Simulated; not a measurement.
# Optical response of a layer of SrH2O2 (model structure), part 2 of 2

Wanted: the polarisability per area and the absorbance of a SrH2O2 (model structure) sheet. The structure is a model built here, which may or may not match a known phase.

DFT, PBE, plane-wave PAW, default files, scalar-relativistic, independent-particle optical response without local fields.

So far: Set-up; Relaxation.

## 3. Ground state and bands

The self-consistent density comes first; it also tells whether there is a gap, which decides the occupations and the need for a Drude term.

This step: DFT, PBE, plane-wave PAW, default files, scalar-relativistic, ground state.

input.yaml

```yaml
crystal:
  lattice:
    - [4.1622521887, 0.0, 0.0]
    - [2.0811260943, 3.6046161323, 0.0]
    - [0.0, 0.0, 29.8376177666]
  atoms:
    - { symbol: Sr, position: [0.6666666667, 0.6666666667, 0.3409292554] }
    - { symbol: O, position: [0.0, 0.0, 0.3001909924] }
    - { symbol: O, position: [0.3333333333, 0.3333333333, 0.3637442862] }
    - { symbol: H, position: [0.0, 0.0, 0.267702543] }
    - { symbol: H, position: [0.3333333333, 0.3333333333, 0.3309246691] }
  periodic: [true, true, false]
kpoints:
  mp_grid: { grid: [7, 7, 1] }
  band_path:
    path:
      - [0.0, 0.0, 0.0]
      - [0.0, -0.5, 0.0]
      - [0.33333333, -0.33333333, 0.0]
      - [0.0, 0.0, 0.0]
    npoints: 20
scf:
  occupations: { method: fermi_dirac, width: 0.05 }
  n_extra_bands: 9
hamiltonian:
  xc: pbe
  pseudopotentials: { kind: paw }
output:
  forces: true
  stress: true
  populations: true
  write_bands: true
```

The run is started by

```sh
$ dft run input.yaml --threads 4 --pin off --max-ram 8192MiB --backend cpu --events-out ev --progress --plain --runs-dir out
```

Numbers of over 12 decimals in the logs are rounded to 6 here.

Log:

```text
[...]
Crystal: 5 atoms, lattice volume = 447.663 Å³
Basis set: ecut = 420 eV, 8637 PW (Γ), exchange–correlation on 60×60×400 points (8 copies of the dense FFT grid, shifted against one another)
Bands: 21, of which v1, the nominal top of the filled ones, is band 12 counted from 1 (11 counted from 0)
Symmetry: 6 space group operations
[...]
k-points: 8 of 49 (time reversal used)
[...]
SCF iter   1: F=—  HF=-4714.250181 eV  |F-HF|=—  |Δ(HF+E_count)|=         —  Δρ=1.14e-3  dr2=9.41e-3  ethr=1.77e-3  ⟨swp⟩=12.2  Hψ=1542  notcnv=0  defer=8
[...]
SCF iter   8: F=-4714.252991 eV  HF=-4714.252991 eV  |F-HF|=4.04e-9  |Δ(HF+E_count)|=   9.49e-7  Δρ=2.09e-6  dr2=1.77e-8  ethr=4.17e-10  ⟨swp⟩=21.4  Hψ=1480  notcnv=0
SCF 1 converged in 8 iterations: F = -4714.252991 eV  dr2 = 1.77e-8
[...]
NSCF: frozen V_eff on 61 k-points
SCF converged after 8 iterations
Free energy (F): -4714.252991 eV
[...]
Internal energy: -4714.252991 eV  (E = F + TS)
E sigma→0 (E₀):  -4714.252991 eV
Fermi energy:    -3.558170 eV
[...]
--- Forces (eV/Å), atoms counted from 1 ---
  atom   1  Sr     0.00000000    -0.00000000     0.00283546
  atom   2  O      0.00000000    -0.00000000     0.00522945
  atom   3  O     -0.00000000     0.00000000     0.00429756
  atom   4  H     -0.00000000     0.00000000    -0.00510808
  atom   5  H     -0.00000000     0.00000000    -0.00729237
  max |Σ_I F_I| component: 3.80e-5 eV/Å
--- 2D stress c σ (N/m, compression-positive) ---
        0.035270      -0.000000       0.000000
       -0.000000       0.035270       0.000000
        0.000000       0.000000       0.000000
  P = ½ c Tr σ = 0.0353 N/m
--- Band table (eV; the first three rows and the last of 8) ---
  k-point 0: bands = [... 8 lower, -6.7841, -6.7841, -5.3801, -5.3801, -1.8119 (-1.8119°), -0.5609 (-0.5671°), -0.1064, 0.5353, ... 5 higher]
  k-point 1: bands = [... 8 lower, -6.6744, -6.6010, -5.6210, -5.4377, -1.5032 (-1.5032°), -0.3241 (-0.3295°), 0.1178, 0.7639, ... 5 higher]
  k-point 2: bands = [... 8 lower, -6.4000, -6.3303, -5.9680, -5.5879, -0.7547 (-0.7547°), 0.3335 (0.3311°), 0.7807, 1.2355, ... 5 higher]
  k-point 7: bands = [... 8 lower, -6.6853, -6.0301, -5.9396, -5.5605, 0.7720 (0.7720°), 1.2147 (1.2147°), 1.4306 (1.4306°), 1.6613 (1.6613°), ... 5 higher]
  ° read free of the cell's end (the report's vacuum.weakly_bound_levels)
--- Löwdin populations: 5 sites ---
  site symbol       q [e]
     0     Sr      8.2334
     1      O      7.0453
     2      O      7.0401
     3      H      0.6294
     4      H      0.7138
  spilling = 0.014078 (of n_electrons = 24.000000)
```

Elapsed: 5.8 s, on 4 threads of Intel Xeon Platinum 8488C (Sapphire Rapids), shared host; peak memory 0.8 GiB.

In the SCF lines HF is the Harris–Foulkes energy and dr2 the Hartree energy of the density residual, in eV; the loop may stop once dr2 is under the threshold and the program's other checks hold. Hψ counts applications of the Hamiltonian.

Numbers from this step:

* free energy: -4714.2530 eV
* Fermi energy: -3.558 eV
* gap by band count: 3.568 eV
* electrons: 24
* symmetry operations: 6
* gap on the k-mesh: 3.568 eV
* gap on the path: 3.568 eV
* least direct gap on the path: 3.568 eV

There is a gap, 3.57 eV on the path, so no carriers' term is needed. The cell is left with forces up to 0.01 eV/Å after its relaxation.

The electronic bands at the labelled points (eV, zero at the Fermi level; v1 is the highest filled band, c1 the lowest empty one):

```tsv
point	v4	v3	v2	v1	c1	c2	c3	c4
Γ	-3.23	-3.23	-1.82	-1.82	1.75	3.00	3.45	4.09
halfway	-2.92	-2.80	-2.36	-1.99	2.59	3.69	4.14	4.70
M	-2.98	-2.43	-2.32	-2.24	4.29	4.37	4.96	5.37
halfway	-3.08	-2.43	-2.40	-2.07	4.46	4.51	4.91	5.38
K	-3.17	-2.44	-2.40	-1.97	4.72	4.75	4.91	5.17
halfway	-2.90	-2.69	-2.46	-2.01	2.82	3.91	4.36	4.82
Γ	-3.23	-3.23	-1.82	-1.82	1.75	3.00	3.45	4.09
```

## 4. Spectrum

The spectrum is a sum over vertical transitions between filled and empty bands at the fixed density, so many empty bands are needed.

This step: DFT, PBE, plane-wave PAW, default files, scalar-relativistic, independent-particle optical response without local fields.

input.yaml, the sections that differ from step 3:

```yaml
kpoints:
  mp_grid: { grid: [7, 7, 1] }
scf:
  occupations: { method: fixed }
output:
  optics:
    e_range: [0, 10]
    de: 0.05
    sigma: 0.05
    nscf_kmesh: { grid: [12, 12, 1] }
    bands: { spectra_wanted_up_to: 10 }
# crystal, hamiltonian: as in step 3
```

Log:

```text
[...]
Crystal: 5 atoms, lattice volume = 447.663 Å³
Basis set: ecut = 420 eV, 8637 PW (Γ)
Bands: 17, of which v1, the nominal top of the filled ones, is band 12 counted from 1 (11 counted from 0)
Symmetry: 6 space group operations
[...]
k-points: 8 of 49 (time reversal used)
[...]
SCF iter   1: F=—  HF=-4714.252279 eV  |F-HF|=—  |Δ(HF+E_count)|=         —  Δρ=1.07e-3  dr2=8.98e-3  ethr=1.77e-3  ⟨swp⟩=6.8  Hψ=857  notcnv=0  defer=22
[...]
SCF iter  11: F=-4714.253073 eV  HF=-4714.253073 eV  |F-HF|=1.82e-12  |Δ(HF+E_count)|=  7.19e-11  Δρ=9.18e-9  dr2=3.48e-13  ethr=1.00e-12  ⟨swp⟩=19.5  Hψ=1125  notcnv=0
SCF 1 converged in 11 iterations: F = -4714.253073 eV  dr2 = 3.48e-13
[...]
output.optics: what the bands over the 43 summed would add to eps1, eps2 and the energy-loss function is held between a lower and an upper bound (11 Lanczos steps). eps1, eps2 and their loss function (loss_summed_bands) are given on every row as the summed bands alone make them. Along an axis, on a row where the two bounds hold the loss function to about 1 % of the greater of itself and 0.5 % of |1/eps|, its cell (loss_completed) is given, with the completed eps1 and eps2 that it is formed of (a cell that is left empty reads nan in the table and null in the record). The two bounds hold it so along every axis on all 201 rows up to 10.000 eV. [rest of the remark cut]
SCF converged after 11 iterations
Free energy (F): -4714.253073 eV
[...]
Internal energy: -4714.253073 eV  (E = F + TS)
E sigma→0 (E₀):  -4714.253073 eV
Fermi energy:    -5.380144 eV
[...]
--- Band table (eV; the first three rows and the last of 8) ---
  k-point 0: bands = [... 8 lower, -6.7841, -6.7841, -5.3801, -5.3801, -1.8111 (-1.8111°), -0.5618 (-0.5687°), -0.1225, 0.5212, ... 1 higher]
  k-point 1: bands = [... 8 lower, -6.6745, -6.6010, -5.6210, -5.4378, -1.5023 (-1.5023°), -0.3249 (-0.3309°), 0.1017, 0.7511, ... 1 higher]
  k-point 2: bands = [... 8 lower, -6.4000, -6.3304, -5.9680, -5.5879, -0.7537 (-0.7537°), 0.3330 (0.3305°), 0.7659, 1.2306, ... 1 higher]
  k-point 7: bands = [... 8 lower, -6.6854, -6.0301, -5.9397, -5.5605, 0.7726 (0.7727°), 1.2143 (1.2143°), 1.4311 (1.4311°), 1.6620, ... 1 higher]
  ° read free of the cell's end (the report's vacuum.weakly_bound_levels)
```

Elapsed: 19 s, on 4 threads; peak memory 1.2 GiB.

Numbers from this step:

```
static polarisability along x                         : 0.6505 Å
onset (0.5 % absorbance, or the direct gap if higher) : 3.569 eV
strongest absorbance peak                             : 7.981 eV
peak absorbance                                       : 6.056 %
least direct gap on the mesh                          : 3.569 eV
bands summed                                          : 43
spectra valid up to                                   : 12.82 eV
program's estimate of the k-sum error in Im epsilon   : 0.07 %
electrons in the f-sum                                : 10.78
```

The absorbance of the free sheet, E ∥ x or y has structure finer than the step of the table below, so its rows give means over 0.25 eV, whole bins alone (the curve runs from 0 to 10 eV). Peaks (eV: height): 6.900: 3.34, 7.350: 3.74, 8.000: 5.98, 8.350: 5.04, 9.200: 5.55.

The absorbance of the free sheet, E ∥ x or y by photon energy; means over each step:

```tsv
photon energy (eV)	absorbance of the free sheet, E ∥ x or y (%)
3.25	0
3.50	0.284
3.75	1.09
4.00	0.936
4.25	0.802
4.50	0.698
4.75	0.701
5.00	0.907
5.25	0.911
5.50	0.902
5.75	0.880
6.00	1.03
6.25	1.18
6.50	1.40
6.75	2.57
7.00	2.87
7.25	3.05
7.50	3.14
7.75	5.18
8.00	5.32
8.25	4.65
8.50	3.81
8.75	3.29
9.00	4.56
9.25	4.71
9.50	4.17
9.75	3.74
```

The Im polarisability per area, E ∥ x or y has structure finer than the step of the table below, so its rows give means over 0.25 eV, whole bins alone (the curve runs from 0 to 10 eV). Peaks (eV: height): 3.650: 0.507, 6.900: 0.786, 7.350: 0.831, 8.000: 1.25, 8.350: 0.999, 9.200: 1.00.

The Im polarisability per area, E ∥ x or y by photon energy; means over each step:

```tsv
photon energy (eV)	Im polarisability per area, E ∥ x or y (Å)
3.25	0
3.50	0.125
3.75	0.462
4.00	0.371
4.25	0.299
4.50	0.245
4.75	0.233
5.00	0.288
5.25	0.275
5.50	0.260
5.75	0.242
6.00	0.273
6.25	0.299
6.50	0.344
6.75	0.615
7.00	0.664
7.25	0.681
7.50	0.680
7.75	1.11
8.00	1.11
8.25	0.928
8.50	0.733
8.75	0.611
9.00	0.834
9.25	0.841
9.50	0.719
9.75	0.626
```

The Re polarisability per area, E ∥ x or y by photon energy:

```tsv
photon energy (eV)	Re polarisability per area, E ∥ x or y (Å)
0.00	0.650
0.25	0.651
0.50	0.653
0.75	0.657
1.00	0.661
1.25	0.668
1.50	0.676
1.75	0.687
2.00	0.700
2.25	0.717
2.50	0.739
2.75	0.768
3.00	0.811
3.25	0.884
3.50	1.13
3.75	0.857
4.00	0.715
4.25	0.678
4.50	0.686
4.75	0.754
5.00	0.733
5.25	0.728
5.50	0.737
5.75	0.776
6.00	0.830
6.25	0.898
6.50	0.978
6.75	1.06
7.00	0.785
7.25	0.956
7.50	0.794
7.75	0.891
8.00	0.352
8.25	0.401
8.50	0.182
8.75	0.438
9.00	0.483
9.25	0.0850
9.50	0.273
9.75	0.324
10.00	0.468
```

## 5. Static response with local fields

Perturbation theory gives the static response with local fields and the functional's kernel, and it needs no empty bands.

This step: DFT, PBE, plane-wave PAW, default files, scalar-relativistic, static field response by perturbation theory with local fields.

Edit input.yaml of step 4 so:

```diff
@@ -19,8 +19,2 @@
   pseudopotentials: { kind: paw }
-output:
-  optics:
-    e_range: [0, 10]
-    de: 0.05
-    sigma: 0.05
-    nscf_kmesh: { grid: [12, 12, 1] }
-    bands: { spectra_wanted_up_to: 10 }
+dielectric: {}
```

Log:

```text
[...]
Crystal: 5 atoms, lattice volume = 447.663 Å³
Basis set: ecut = 420 eV, 8637 PW (Γ), exchange–correlation on 60×60×400 points (8 copies of the dense FFT grid, shifted against one another)
Bands: 17, of which v1, the nominal top of the filled ones, is band 12 counted from 1 (11 counted from 0)
Symmetry: 6 space group operations
k-points: 16 of 49 (irreducible under 2 space group operations, time reversal used)
[...]
SCF iter   1: F=—  HF=-4714.251968 eV  |F-HF|=—  |Δ(HF+E_count)|=         —  Δρ=1.07e-3  dr2=9.01e-3  ethr=1.77e-3  ⟨swp⟩=7.1  Hψ=1735  notcnv=0  defer=44
[...]
SCF iter  10: F=-4714.252991 eV  HF=-4714.252991 eV  |F-HF|=9.82e-11  |Δ(HF+E_count)|=   3.64e-9  Δρ=9.15e-8  dr2=3.00e-11  ethr=1.00e-12  ⟨swp⟩=21.0  Hψ=2375  notcnv=0
SCF 1 converged in 10 iterations: F = -4714.252991 eV  dr2 = 3.00e-11
[...]
DFPT response loops at Γ: preconditioner auto → none (the input reference at scf.mixing.eps_inf says where Resta's filter doesn't serve); β = 0.50; Broyden in place of MSR1
SCF converged after 10 iterations
Free energy (F): -4714.252991 eV
[...]
Internal energy: -4714.252991 eV  (E = F + TS)
E sigma→0 (E₀):  -4714.252991 eV
Fermi energy:    -5.380141 eV
[...]
--- Band table (eV; the first three rows and the last of 16) ---
  k-point 0: bands = [... 8 lower, -6.7841, -6.7841, -5.3801, -5.3801, -1.8117 (-1.8117°), -0.5606 (-0.5668°), -0.1062, 0.5337, ... 1 higher]
  k-point 1: bands = [... 8 lower, -6.6745, -6.6010, -5.6210, -5.4378, -1.5029 (-1.5029°), -0.3239 (-0.3293°), 0.1181, 0.7626, ... 1 higher]
  k-point 2: bands = [... 8 lower, -6.4000, -6.3304, -5.9680, -5.5879, -0.7544 (-0.7544°), 0.3334 (0.3311°), 0.7813, 1.2353, ... 1 higher]
  k-point 15: bands = [... 8 lower, -6.6854, -6.0301, -5.9397, -5.5605, 0.7721 (0.7721°), 1.2146 (1.2146°), 1.4306 (1.4306°), 1.6614, ... 1 higher]
  ° read free of the cell's end (the report's vacuum.weakly_bound_levels)
--- Dielectric response (ions clamped): 2 representative field directions + reference, on 16 of 49 k-points (Σ response iterations 16) ---
  k mesh reduced under 2 symmetry operations, with k and −k counted as one. Each operation leaves every solved perturbation unchanged. A smaller set is not considered because the run solves the response to a homogeneous field
  ε∞ (high-frequency dielectric tensor):
        1.261583    -0.000000     0.000000
       -0.000000     1.261583    -0.000000
        0.000000    -0.000000     1.088149
  α∞ (the layer's polarisability for a field applied outside it; Å, Gaussian; ε∞ is over the cell's 29.838 Å):
        0.621104    -0.000000     0.000000
       -0.000000     0.621104    -0.000000
        0.000000    -0.000000     0.209301
  Born effective charges Z* (e; rows j = field, columns β = displacement):
    site 0:
         2.57490   -0.00000    0.00000
        -0.00000    2.57490   -0.00000
         0.00000   -0.00000    0.81282
    site 1:
        -1.57945    0.00000   -0.00000
         0.00000   -1.57945    0.00000
        -0.00000    0.00000   -0.39347
    site 2:
        -1.65460    0.00000   -0.00000
         0.00000   -1.65460    0.00000
        -0.00000    0.00000   -0.43438
    site 3:
         0.25584   -0.00000    0.00000
        -0.00000    0.25584   -0.00000
         0.00000   -0.00000    0.00753
    site 4:
         0.40330   -0.00000    0.00000
        -0.00000    0.40330   -0.00000
         0.00000   -0.00000    0.00750
  Z* charge neutrality: 4.261e-5 e pre-enforcement
  k-mesh period / interband length: 29.1 Å / 1.12 Å = 26.03 at k = (0.0000, 0.0000, 0.0000), direct gap 3.568 eV — 14 or more, which is no proof of convergence; an axis of the mesh has one division: compare the results on two meshes, or along an axis of vacuum in a longer cell
```

Elapsed: 11 s, on 4 threads; peak memory 0.98 GiB.

Numbers from this step:

* static polarisability along x: 0.6211 Å

Polarisability per area with local fields (Å):

```
0.6211 0.0000 0.0000
0.0000 0.6211 0.0000
0.0000 0.0000 0.2093
```

Diagonal elements. Born, by row:

```tsv
atom	Z*xx (e)	Z*yy (e)	Z*zz (e)
Sr1	2.575	2.575	0.813
O2	-1.579	-1.579	-0.393
O3	-1.655	-1.655	-0.434
H4	0.256	0.256	0.008
H5	0.403	0.403	0.007
```

The principal values of the polarisability per area with local fields are 0.2093, 0.6211 and 0.6211 Å.

## 6. Results

```
gap on the path                                                   : 3.57 eV
least direct gap on the path                                      : 3.57 eV
static polarisability along x                                     : 0.650 Å
onset (0.5 % absorbance, or the direct gap if higher)             : 3.57 eV
strongest absorbance peak                                         : 7.98 eV
peak absorbance                                                   : 6.06 %
static polarisability along x (static response with local fields) : 0.621 Å
```

**Reading.** At this level (PBE, independent particles) the SrH2O2 sheet has a static in-plane polarisability of 0.65 Å (0.62 Å with local fields) and absorbs 0.0 % of green light at normal incidence. The gap on the path is direct, 3.57 eV. In the base run the highest peak of the absorbance is 6.1 % of normally incident light, at 7.98 eV (E ∥ x, up to 10 eV). With local fields and the functional's kernel the static response is 0.621 against 0.650 for independent particles (-5 %). In the base spectrum excitons and phonon-assisted transitions are missing, and so are local fields; PBE gaps are as a rule too small, which pulls the onset down and the polarisability up. In the base run ε includes the program's bounded estimate of what the bands above those summed add. In the base run the cell is 29.8 Å high, and the in-plane polarisability is (ε − 1) times that height over 4π; a run in another cell uses its own height.

[Logs are printed without paths, hosts, clocks, repeated set-up lines and the standing remarks that a program may print on its own settings, such as how far it seeks lower states.]

[Hosts, paths, dates, database ids (printed as entryN), source tags and the programs' standing remarks are cut or masked in the printed files.]
